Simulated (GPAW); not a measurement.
# ZnS (F-43m): the S K absorption edge, part 3 of 3

How does the S K edge of ZnS (F-43m) move when the bonds are compressed or stretched?

GPAW 26.7.0; X-ray absorption from dipole matrix elements to empty bands, plane-wave PAW LDA.

So far. Step 4 (Spectrum with FCH, S atom 2): The hole costs E(hole) − E(ground) = 2469.09 eV, and the lowest empty level of the hole cell on the spectrum's mesh lies at 4.89 eV, which puts the zero at 2473.98 eV. One term is added: -16.82 eV, since the hole is spin-paired here and a spin-polarised one costs that much less in the free atom (computed apart). The photon energy is then 2457.16 eV.

The database entry behind the starting cell differs from later determinations by our own check (about 0.1 % short), so it need not match the best structure at ambient conditions.

## (8) Spectrum with FCH, S atom 2

Shorter bonds are expected to push antibonding states and scattering resonances up, and longer ones down; the cell is scaled to test that.

Changed against the first core-hole run: volume scale from 1 to 0.97.

Contents of xas.py:

```python
import numpy as np
from ase import Atoms
from ase.parallel import parprint, paropen
from gpaw import GPAW, PW, FermiDirac, Mixer, MixerDif, setup_paths
from gpaw.test import gen
setup_paths.insert(0, '.')
gen('S', name='fch1s', xcname='LDA', corehole=(1, 0, 1), write_xml=True)
from gpaw.mpi import world
world.barrier()

atoms = Atoms('Zn4S4',
    cell=[[0, -5.34941041, 0],
     [-5.34941041, 0, 0],
     [0, 0, -5.34941041]],
    scaled_positions=[[0.25, 0.25, 0.25],
     [0.75, 0.25, 0.75],
     [0.25, 0.75, 0.75],
     [0.75, 0.75, 0.25],
     [0, 0, 0],
     [0.5, 0, 0.5],
     [0, 0.5, 0.5],
     [0.5, 0.5, 0]],
    pbc=True)
atoms.calc = calc = GPAW(legacy_gpaw=True, mode=PW(430, force_complex_dtype=True), xc='LDA', setups={4: 'fch1s'},
    kpts={'size': (3, 3, 3), 'gamma': True}, occupations=FermiDirac(0.02),
    charge=0, mixer=Mixer(0.1, 5, 50), maxiter=150,
    convergence={'density': 0.0001, 'eigenstates': 1e-6}, txt='scf.txt')
energy = atoms.get_potential_energy() + calc.get_reference_energy()
ef = calc.get_fermi_level()
out = dict(energy=energy, fermi=ef, forces=atoms.get_forces().tolist())
parprint(f'all-electron energy {energy:.4f} eV, Fermi level {ef:.4f} eV')
ev = np.array([[calc.get_eigenvalues(k, s) for k in range(len(calc.get_ibz_k_points()))] for s in range(calc.get_number_of_spins())])
out['homo'], out['lumo'], out['counts'] = ev[ev < ef].max(), ev[ev > ef].min(), sorted(set((ev < ef).sum((0, 2)).tolist()))
out['filled'] = (ev[:, 0] < ef).sum(1).tolist()

from ase.units import Ha
from gpaw.xas import dipole_matrix_elements
nb = int(calc.get_number_of_electrons() / 2) + 94
top, nb = nb, nb + 8 + nb // 12
nscf = calc.fixed_density(kpts={'size': (5, 5, 5), 'gamma': True}, nbands=nb,
    convergence={'bands': top, 'eigenstates': 5e-3}, maxiter=60, txt='nscf.txt')
cell = atoms.cell.array
ops = [cell.T @ U.T @ np.linalg.inv(cell.T) for U in nscf.wfs.kd.symmetry.op_scc]
filled = [36]  # bands filled in the ground state, by spin
E = np.arange(-6, 34, 0.1)
fwhm = np.interp(E, [4, 25], [0.9, 3.5])
Y, X, zero, highest = 0, 0, 1e9, 1e9
for spin in range(nscf.get_number_of_spins()):
    wfs = nscf.wfs
    mine = wfs.bd.get_slice()  # this rank's bands
    A = dipole_matrix_elements(wfs.setups[4])
    eps = np.zeros((wfs.kd.nibzkpts, nb))
    d = np.zeros((3, A.shape[1], wfs.kd.nibzkpts, nb), complex)
    for kpt in wfs.kpt_u:
        if kpt.s == spin and 4 in kpt.P_ani:
            eps[kpt.k, mine] = kpt.eps_n * Ha
            d[:, :, kpt.k, mine] = (kpt.weight * wfs.nspins / 2) ** 0.5 * np.inner(A, kpt.P_ani[4])
    world.sum(eps)
    world.sum(d)
    T = np.einsum('amkn,bmkn->abkn', d, d.conj()).real
    T = sum(np.einsum('ai,ijkn,bj->abkn', R, T, R) for R in ops) / len(ops)
    empty = np.ones_like(eps, bool) & (np.arange(nb) >= filled[spin])
    zero, highest = min(zero, eps[empty].min()), min(highest, eps[:, top - 1].min())
    lines = [(eps, T, empty)] if spin == 0 else lines + [(eps, T, empty)]
for eps, T, empty in lines:
    f = np.einsum('aakn->akn', T).reshape(3, -1)
    x = eps.ravel() - zero
    w = np.interp(x, E, fwhm) / 2.35482
    g = np.exp(-0.5 * ((E[:, None] - x) / w) ** 2) / (w * (2 * np.pi) ** 0.5)
    Y = Y + (f * empty.ravel()) @ g.T
    X = X + (f * ~empty.ravel()) @ g.T
out.update(E=E.round(2).tolist(), xas=Y.tolist(), xes=X.tolist(), zero=zero, valid=highest - zero, nk=len(eps), nb=nb)
for i in range(0, len(E), 10):
    parprint(f'{E[i]:7.2f}', *(f'{v:10.3e}' for v in Y[:, i]))
import json
with paropen('out.json', 'w') as f:
    json.dump(out, f)
```

Launch:

```bash
$ OMP_NUM_THREADS=1 mpirun -n 4 gpaw python xas.py
```

Numbers of over 12 decimals in the logs are rounded to 6 here.

The program printed:

```text
Input parameters:
  convergence: {density: 0.0001,
                eigenstates: 1e-06}
  kpts: {gamma: True,
         size: (3, 3, 3)}
  maxiter: 150
  mixer: {backend: pulay,
          beta: 0.1,
          method: separate,
          nmaxold: 5,
          weight: 50}
  mode: {ecut: 430.0,
         force_complex_dtype: True,
         name: pw}
  occupations: {fixmagmom: False,
                name: fermi-dirac,
[...]
*p    :     0.277888
*d    :     0.000000
--------------------------------

Diagonalizing with gridspacing h=0.050

state   all-electron     PAW
-------------------------------
3s:      -1.141348    -1.142157
3p:      -0.722112    -0.722797
*d:                   -0.153507
*f:                   -0.016109
-------------------------------
all-electron energy -236014.1953 eV, Fermi level 4.2294 eV
[...]
32.00  2.174e-06  2.174e-06  2.174e-06
  33.00  2.087e-06  2.087e-06  2.087e-06
[key lines of the parts left out:]
Converged after 15 iterations.
Dipole moment: (-0.000000, -0.000000, 0.000000) |e|*Ang
Free energy:    -49.282609
Fermi level: 4.22937
```

Elapsed: 24 s, on 4 MPI ranks of Arm Neoverse V2, shared host; peak memory 0.24 GiB; 95 s of CPU time.

```csv
E (eV),first run,this run
-2.0,0.00,0.00
-1.0,0.00,0.00
0.0,0.01,0.01
1.0,0.24,0.25
2.0,1.33,1.35
3.0,1.95,1.84
4.0,1.73,1.84
5.0,1.10,1.05
6.0,1.52,1.51
7.0,1.54,1.54
8.0,1.24,1.21
9.0,0.82,0.82
10.0,0.59,0.61
11.0,0.45,0.47
12.0,0.60,0.60
13.0,0.87,0.86
14.0,1.05,1.04
15.0,1.10,1.08
16.0,1.12,1.11
17.0,0.99,1.01
18.0,0.75,0.78
19.0,0.65,0.65
20.0,0.65,0.64
21.0,0.68,0.66
22.0,0.70,0.68
23.0,0.70,0.69
24.0,0.70,0.68
25.0,0.74,0.70
26.0,0.88,0.80
27.0,1.07,1.00
28.0,1.18,1.16
29.0,1.15,1.19
30.0,1.02,1.09
31.0,0.88,0.93
```

The scaled spectrum changes by 3 % r.m.s. The highest intensity below 16 eV goes from 2.9 eV (1.97) to 2.8 eV (1.89).

The photon energy of the zero moves by +0.17 eV.

## (9) Supercell without a hole, the energy reference

The cell changes for the next run, so it gets a reference energy of its own.

The cell differs from the one that the last finished run ended in (a 5.349 → 5.458 Å, b 5.349 → 5.458 Å, c 5.349 → 5.458 Å).

Contents of scf.py:

```python
import numpy as np
from ase import Atoms
from ase.parallel import parprint, paropen
from gpaw import GPAW, PW, FermiDirac, Mixer, MixerDif, setup_paths
from gpaw.test import gen
setup_paths.insert(0, '.')
gen('S', name='nch1s', xcname='LDA', corehole=(1, 0, 0), write_xml=True)
from gpaw.mpi import world
world.barrier()

atoms = Atoms('Zn4S4',
    cell=[[0, -5.45750843, 0],
     [-5.45750843, 0, 0],
     [0, 0, -5.45750843]],
    scaled_positions=[[0.25, 0.25, 0.25],
     [0.75, 0.25, 0.75],
     [0.25, 0.75, 0.75],
     [0.75, 0.75, 0.25],
     [0, 0, 0],
     [0.5, 0, 0.5],
     [0, 0.5, 0.5],
     [0.5, 0.5, 0]],
    pbc=True)
atoms.calc = calc = GPAW(legacy_gpaw=True, mode=PW(430, force_complex_dtype=True), xc='LDA', setups={4: 'nch1s'},
    kpts={'size': (3, 3, 3), 'gamma': True}, occupations=FermiDirac(0.02),
    charge=0, mixer=Mixer(0.1, 5, 50), maxiter=150,
    convergence={'density': 0.0001, 'eigenstates': 1e-6}, txt='scf.txt')
energy = atoms.get_potential_energy() + calc.get_reference_energy()
ef = calc.get_fermi_level()
out = dict(energy=energy, fermi=ef, forces=atoms.get_forces().tolist())
parprint(f'all-electron energy {energy:.4f} eV, Fermi level {ef:.4f} eV')
ev = np.array([[calc.get_eigenvalues(k, s) for k in range(len(calc.get_ibz_k_points()))] for s in range(calc.get_number_of_spins())])
out['homo'], out['lumo'], out['counts'] = ev[ev < ef].max(), ev[ev > ef].min(), sorted(set((ev < ef).sum((0, 2)).tolist()))
out['filled'] = (ev[:, 0] < ef).sum(1).tolist()
import json
with paropen('out.json', 'w') as f:
    json.dump(out, f)
```

Launch:

```bash
$ OMP_NUM_THREADS=1 mpirun -n 4 gpaw python scf.py
```

The program printed:

```text
Input parameters:
  convergence: {density: 0.0001,
                eigenstates: 1e-06}
  kpts: {gamma: True,
         size: (3, 3, 3)}
  maxiter: 150
  mixer: {backend: pulay,
          beta: 0.1,
          method: separate,
          nmaxold: 5,
          weight: 50}
  mode: {ecut: 430.0,
         force_complex_dtype: True,
         name: pw}
  occupations: {fixmagmom: False,
                name: fermi-dirac,
[...]
3s(2) :    -0.634959     1.191395
*s    :     0.365041
3p(4) :    -0.261139     0.997058
*p    :     0.738861
*d    :     0.000000
--------------------------------

Diagonalizing with gridspacing h=0.050

state   all-electron     PAW
-------------------------------
3s:      -0.634959    -0.635587
3p:      -0.261139    -0.261554
*d:                    0.043150
*f:                    0.074695
-------------------------------
all-electron energy -238482.7359 eV, Fermi level 3.7128 eV
[key lines of the parts left out:]
Converged after 14 iterations.
Dipole moment: (0.000000, 0.000000, 0.000000) |e|*Ang
Free energy:    -32.793326
Fermi level: 3.71282
```

It took 5.8 s on 4 MPI ranks; peak memory 0.21 GiB; 23 s of CPU time.

Reference energy: -238482.736 eV with the cores included.

## (10) Spectrum with FCH, S atom 2

Shorter bonds are expected to push antibonding states and scattering resonances up, and longer ones down; the cell is scaled to test that.

Changed against the first core-hole run: volume scale from 1 to 1.03.

xas.py: that of step 8 with these lines changed.

```diff
@@ -11,5 +11,5 @@
 atoms = Atoms('Zn4S4',
-    cell=[[0, -5.34941041, 0],
-     [-5.34941041, 0, 0],
-     [0, 0, -5.34941041]],
+    cell=[[0, -5.45750843, 0],
+     [-5.45750843, 0, 0],
+     [0, 0, -5.45750843]],
     scaled_positions=[[0.25, 0.25, 0.25],
@@ -37,3 +37,3 @@
 from gpaw.xas import dipole_matrix_elements
-nb = int(calc.get_number_of_electrons() / 2) + 94
+nb = int(calc.get_number_of_electrons() / 2) + 100
 top, nb = nb, nb + 8 + nb // 12
```

Launch:

```bash
$ OMP_NUM_THREADS=1 mpirun -n 4 gpaw python xas.py
```

The program printed:

```text
Input parameters:
  convergence: {density: 0.0001,
                eigenstates: 1e-06}
  kpts: {gamma: True,
         size: (3, 3, 3)}
  maxiter: 150
  mixer: {backend: pulay,
          beta: 0.1,
          method: separate,
          nmaxold: 5,
          weight: 50}
  mode: {ecut: 430.0,
         force_complex_dtype: True,
         name: pw}
  occupations: {fixmagmom: False,
                name: fermi-dirac,
[...]
*p    :     0.277888
*d    :     0.000000
--------------------------------

Diagonalizing with gridspacing h=0.050

state   all-electron     PAW
-------------------------------
3s:      -1.141348    -1.142157
3p:      -0.722112    -0.722797
*d:                   -0.153507
*f:                   -0.016109
-------------------------------
all-electron energy -236013.3879 eV, Fermi level 3.5244 eV
[...]
32.00  2.129e-06  2.129e-06  2.129e-06
  33.00  2.248e-06  2.248e-06  2.248e-06
[key lines of the parts left out:]
Converged after 15 iterations.
Dipole moment: (-0.000000, 0.000000, 0.000000) |e|*Ang
Free energy:    -48.475219
Fermi level: 3.52438
```

Run time: 25 s. Hardware: 4 MPI ranks; peak memory 0.25 GiB; 1.7 min of CPU time.

| E (eV) | first run | this run |
| --- | --- | --- |
| -2.0 | 0.00 | 0.00 |
| -1.0 | 0.00 | 0.00 |
| 0.0 | 0.01 | 0.01 |
| 1.0 | 0.24 | 0.23 |
| 2.0 | 1.33 | 1.31 |
| 3.0 | 1.95 | 2.05 |
| 4.0 | 1.73 | 1.61 |
| 5.0 | 1.10 | 1.15 |
| 6.0 | 1.52 | 1.53 |
| 7.0 | 1.54 | 1.53 |
| 8.0 | 1.24 | 1.27 |
| 9.0 | 0.82 | 0.83 |
| 10.0 | 0.59 | 0.57 |
| 11.0 | 0.45 | 0.43 |
| 12.0 | 0.60 | 0.60 |
| 13.0 | 0.87 | 0.89 |
| 14.0 | 1.05 | 1.07 |
| 15.0 | 1.10 | 1.12 |
| 16.0 | 1.12 | 1.13 |
| 17.0 | 0.99 | 0.95 |
| 18.0 | 0.75 | 0.73 |
| 19.0 | 0.65 | 0.65 |
| 20.0 | 0.65 | 0.67 |
| 21.0 | 0.68 | 0.69 |
| 22.0 | 0.70 | 0.71 |
| 23.0 | 0.70 | 0.72 |
| 24.0 | 0.70 | 0.72 |
| 25.0 | 0.74 | 0.79 |
| 26.0 | 0.88 | 0.96 |
| 27.0 | 1.07 | 1.12 |
| 28.0 | 1.18 | 1.18 |
| 29.0 | 1.15 | 1.10 |
| 30.0 | 1.02 | 0.97 |
| 31.0 | 0.88 | 0.84 |

The scaled spectrum changes by 3 % r.m.s. The highest intensity below 16 eV goes from 2.9 eV (1.97) to 2.9 eV (2.06).

The photon energy of the zero moves by -0.16 eV.

## (11) Reference energy of the supercell

The cell changes for the next run, so it gets a reference energy of its own.

The cell differs from the one that the last finished run ended in (a 5.458 → 5.510 Å, b 5.458 → 5.510 Å, c 5.458 → 5.510 Å).

scf.py: that of step 9 with these lines changed.

```diff
@@ -11,5 +11,5 @@
 atoms = Atoms('Zn4S4',
-    cell=[[0, -5.45750843, 0],
-     [-5.45750843, 0, 0],
-     [0, 0, -5.45750843]],
+    cell=[[0, -5.50998769, 0],
+     [-5.50998769, 0, 0],
+     [0, 0, -5.50998769]],
     scaled_positions=[[0.25, 0.25, 0.25],
```

Launch:

```bash
$ OMP_NUM_THREADS=1 mpirun -n 4 gpaw python scf.py
```

The program printed:

```text
Input parameters:
  convergence: {density: 0.0001,
                eigenstates: 1e-06}
  kpts: {gamma: True,
         size: (3, 3, 3)}
  maxiter: 150
  mixer: {backend: pulay,
          beta: 0.1,
          method: separate,
          nmaxold: 5,
          weight: 50}
  mode: {ecut: 430.0,
         force_complex_dtype: True,
         name: pw}
  occupations: {fixmagmom: False,
                name: fermi-dirac,
[...]
3s(2) :    -0.634959     1.191395
*s    :     0.365041
3p(4) :    -0.261139     0.997058
*p    :     0.738861
*d    :     0.000000
--------------------------------

Diagonalizing with gridspacing h=0.050

state   all-electron     PAW
-------------------------------
3s:      -0.634959    -0.635587
3p:      -0.261139    -0.261554
*d:                    0.043150
*f:                    0.074695
-------------------------------
all-electron energy -238482.5178 eV, Fermi level 3.3612 eV
[key lines of the parts left out:]
Converged after 14 iterations.
Dipole moment: (0.000000, 0.000000, 0.000000) |e|*Ang
Free energy:    -32.575166
Fermi level: 3.36119
```

Run time: 5.7 s. Hardware: 4 MPI ranks; peak memory 0.21 GiB; 22 s of CPU time.

Reference energy: -238482.518 eV with the cores included.

## (12) Spectrum with FCH, S atom 2

Shorter bonds are expected to push antibonding states and scattering resonances up, and longer ones down; the cell is scaled to test that.

Changed against the first core-hole run: volume scale from 1 to 1.06.

xas.py: that of step 10 with these lines changed.

```diff
@@ -11,5 +11,5 @@
 atoms = Atoms('Zn4S4',
-    cell=[[0, -5.45750843, 0],
-     [-5.45750843, 0, 0],
-     [0, 0, -5.45750843]],
+    cell=[[0, -5.50998769, 0],
+     [-5.50998769, 0, 0],
+     [0, 0, -5.50998769]],
     scaled_positions=[[0.25, 0.25, 0.25],
@@ -37,3 +37,3 @@
 from gpaw.xas import dipole_matrix_elements
-nb = int(calc.get_number_of_electrons() / 2) + 100
+nb = int(calc.get_number_of_electrons() / 2) + 102
 top, nb = nb, nb + 8 + nb // 12
```

Launch:

```bash
$ OMP_NUM_THREADS=1 mpirun -n 4 gpaw python xas.py
```

The program printed:

```text
Input parameters:
  convergence: {density: 0.0001,
                eigenstates: 1e-06}
  kpts: {gamma: True,
         size: (3, 3, 3)}
  maxiter: 150
  mixer: {backend: pulay,
          beta: 0.1,
          method: separate,
          nmaxold: 5,
          weight: 50}
  mode: {ecut: 430.0,
         force_complex_dtype: True,
         name: pw}
  occupations: {fixmagmom: False,
                name: fermi-dirac,
[...]
*p    :     0.277888
*d    :     0.000000
--------------------------------

Diagonalizing with gridspacing h=0.050

state   all-electron     PAW
-------------------------------
3s:      -1.141348    -1.142157
3p:      -0.722112    -0.722797
*d:                   -0.153507
*f:                   -0.016109
-------------------------------
all-electron energy -236012.9326 eV, Fermi level 3.2038 eV
[...]
32.00  2.178e-06  2.178e-06  2.178e-06
  33.00  2.334e-06  2.334e-06  2.334e-06
[key lines of the parts left out:]
Converged after 17 iterations.
Dipole moment: (0.000000, 0.000000, 0.000000) |e|*Ang
Free energy:    -48.019896
Fermi level: 3.20376
```

Elapsed: 26 s, on 4 MPI ranks; peak memory 0.25 GiB.

```
E (eV)  first run  this run
  -2.0       0.00      0.00
  -1.0       0.00      0.00
   0.0       0.01      0.01
   1.0       0.24      0.22
   2.0       1.33      1.29
   3.0       1.95      2.14
   4.0       1.73      1.49
   5.0       1.10      1.21
   6.0       1.52      1.53
   7.0       1.54      1.53
   8.0       1.24      1.30
   9.0       0.82      0.83
  10.0       0.59      0.55
  11.0       0.45      0.41
  12.0       0.60      0.61
  13.0       0.87      0.90
  14.0       1.05      1.08
  15.0       1.10      1.14
  16.0       1.12      1.13
  17.0       0.99      0.92
  18.0       0.75      0.71
  19.0       0.65      0.66
  20.0       0.65      0.69
  21.0       0.68      0.71
  22.0       0.70      0.73
  23.0       0.70      0.73
  24.0       0.70      0.75
  25.0       0.74      0.85
  26.0       0.88      1.02
  27.0       1.07      1.15
  28.0       1.18      1.16
  29.0       1.15      1.05
  30.0       1.02      0.92
  31.0       0.88      0.83
```

The scaled spectrum changes by 6 % r.m.s. The highest intensity below 16 eV goes from 2.9 eV (1.97) to 3.0 eV (2.14).

The photon energy of the zero moves by -0.32 eV.

## (13) The volumes side by side

```csv
volume,nearest distance (Å),shift of the zero (eV),maximum 1 (eV above own zero),maximum 2 (eV above own zero),maximum 3 (eV above own zero)
0.94,2.292,+0.34,2.7,6.5,16.2
0.97,2.316,+0.17,2.8,6.5,16.0
1,2.340,+0.00,2.9,6.5,15.8
1.03,2.363,-0.16,2.9,6.4,15.6
1.06,2.386,-0.32,3.0,6.4,15.5
```

The curves, each shifted by its zero's change so that they share one photon-energy axis, counted from the zero at V × 1:

```
E (eV)  V × 0.94  V × 0.97  V × 1  V × 1.03  V × 1.06
  -2.0      0.00      0.00   0.00      0.00      0.00
  -1.0      0.00      0.00   0.00      0.00      0.00
   0.0      0.00      0.00   0.01      0.02      0.03
   1.0      0.12      0.17   0.24      0.32      0.43
   2.0      0.93      1.15   1.33      1.47      1.60
   3.0      1.80      1.89   1.95      1.96      1.92
   4.0      1.79      1.80   1.73      1.62      1.51
   5.0      1.32      1.18   1.10      1.09      1.13
   6.0      1.32      1.42   1.52      1.59      1.62
   7.0      1.62      1.58   1.54      1.50      1.48
   8.0      1.34      1.30   1.24      1.17      1.10
   9.0      0.87      0.84   0.82      0.80      0.76
  10.0      0.72      0.66   0.59      0.52      0.46
  11.0      0.50      0.47   0.45      0.44      0.45
  12.0      0.55      0.57   0.60      0.65      0.70
  13.0      0.75      0.81   0.87      0.93      0.98
  14.0      0.99      1.03   1.05      1.08      1.10
  15.0      1.05      1.07   1.10      1.13      1.15
  16.0      1.07      1.10   1.12      1.11      1.08
  17.0      1.07      1.04   0.99      0.91      0.84
  18.0      0.90      0.82   0.75      0.70      0.68
  19.0      0.70      0.66   0.65      0.65      0.67
  20.0      0.63      0.64   0.65      0.67      0.70
  21.0      0.63      0.65   0.68      0.70      0.72
  22.0      0.65      0.68   0.70      0.72      0.73
  23.0      0.67      0.69   0.70      0.72      0.73
  24.0      0.67      0.68   0.70      0.73      0.77
  25.0      0.66      0.69   0.74      0.81      0.90
  26.0      0.70      0.78   0.88      0.99      1.08
  27.0      0.84      0.96   1.07      1.14      1.17
  28.0      1.04      1.14   1.18      1.17      1.13
  29.0      1.18      1.19   1.15      1.08      1.01
  30.0      1.18      1.11   1.02      0.94      0.88
  31.0      1.06      0.96   0.88      0.83      0.82
```

## (14) What came out

```yaml
absorber_and_edge: S K, atom 2 of the ground-state input (counted from 1)
surroundings: 4 Zn at 2.34 Å (tetrahedral, site symmetry -43m)
highest_intensity_below_16_ev: 2.9 eV above the zero, height 1.97
photon_energy_of_the_zero_with_the_added_terms: 2457.2 eV (raw 2474.0 eV; LDA puts this hole about 9 eV below PBE, itself good to a few eV)
```

**Reading.** From V × 0.94 to V × 1.06 the nearest distance grows by 0.094 Å and the zero moves by -0.66 eV. Above their own zero, the maxima move from 2.7 to 3.0 eV, from 6.5 to 6.4 eV and from 16.2 to 15.5 eV. The one highest in energy moves most, in the direction that the rule ΔE·R² ≈ constant for scattering resonances gives. The S K edge of atom 2, with 4 Zn at 2.34 Å (tetrahedral, site symmetry -43m), has its highest intensity of the first 16 eV at 2.9 eV above the zero, near 2460 eV in photon energy (LDA puts this hole about 9 eV below PBE, itself good to a few eV), 2.0 times the mean level of the first 20 eV (Gaussian full width 0.9 eV up to 4 eV, rising linearly to 3.5 eV at 25 eV). The holes are only 5.4 Å apart, so the shape is probably not converged with cell size; no larger cell was run here. The mesh is coarse (0.23 Å⁻¹ between points), so small maxima may be mesh ripples. Lifetime broadening is put in by hand, and intensities beyond about 20 eV depend on it and on the partial waves; weight that the partial waves miss at high energy is lost. The structure is a published determination, not relaxed.

[Banner, clock and machine lines of the logs are left out without a mark of their own.]

[Logs are printed without paths, hosts, clocks, repeated set-up lines and the standing remarks that a program may print on its own settings, such as how far it seeks lower states.]

[Hosts, paths, dates, database ids (printed as entryN), source tags and the programs' standing remarks are cut or masked in the printed files.]

[Lists of maxima count a maximum above −3 eV only where it reaches 4 % of the highest in the window and stands out from its surroundings by 2 % of it (1.5 % where it reaches 55 %); shoulders and weaker maxima are passed over, and of the rest the first, up to two pre-edge ones and the few strongest are named.]
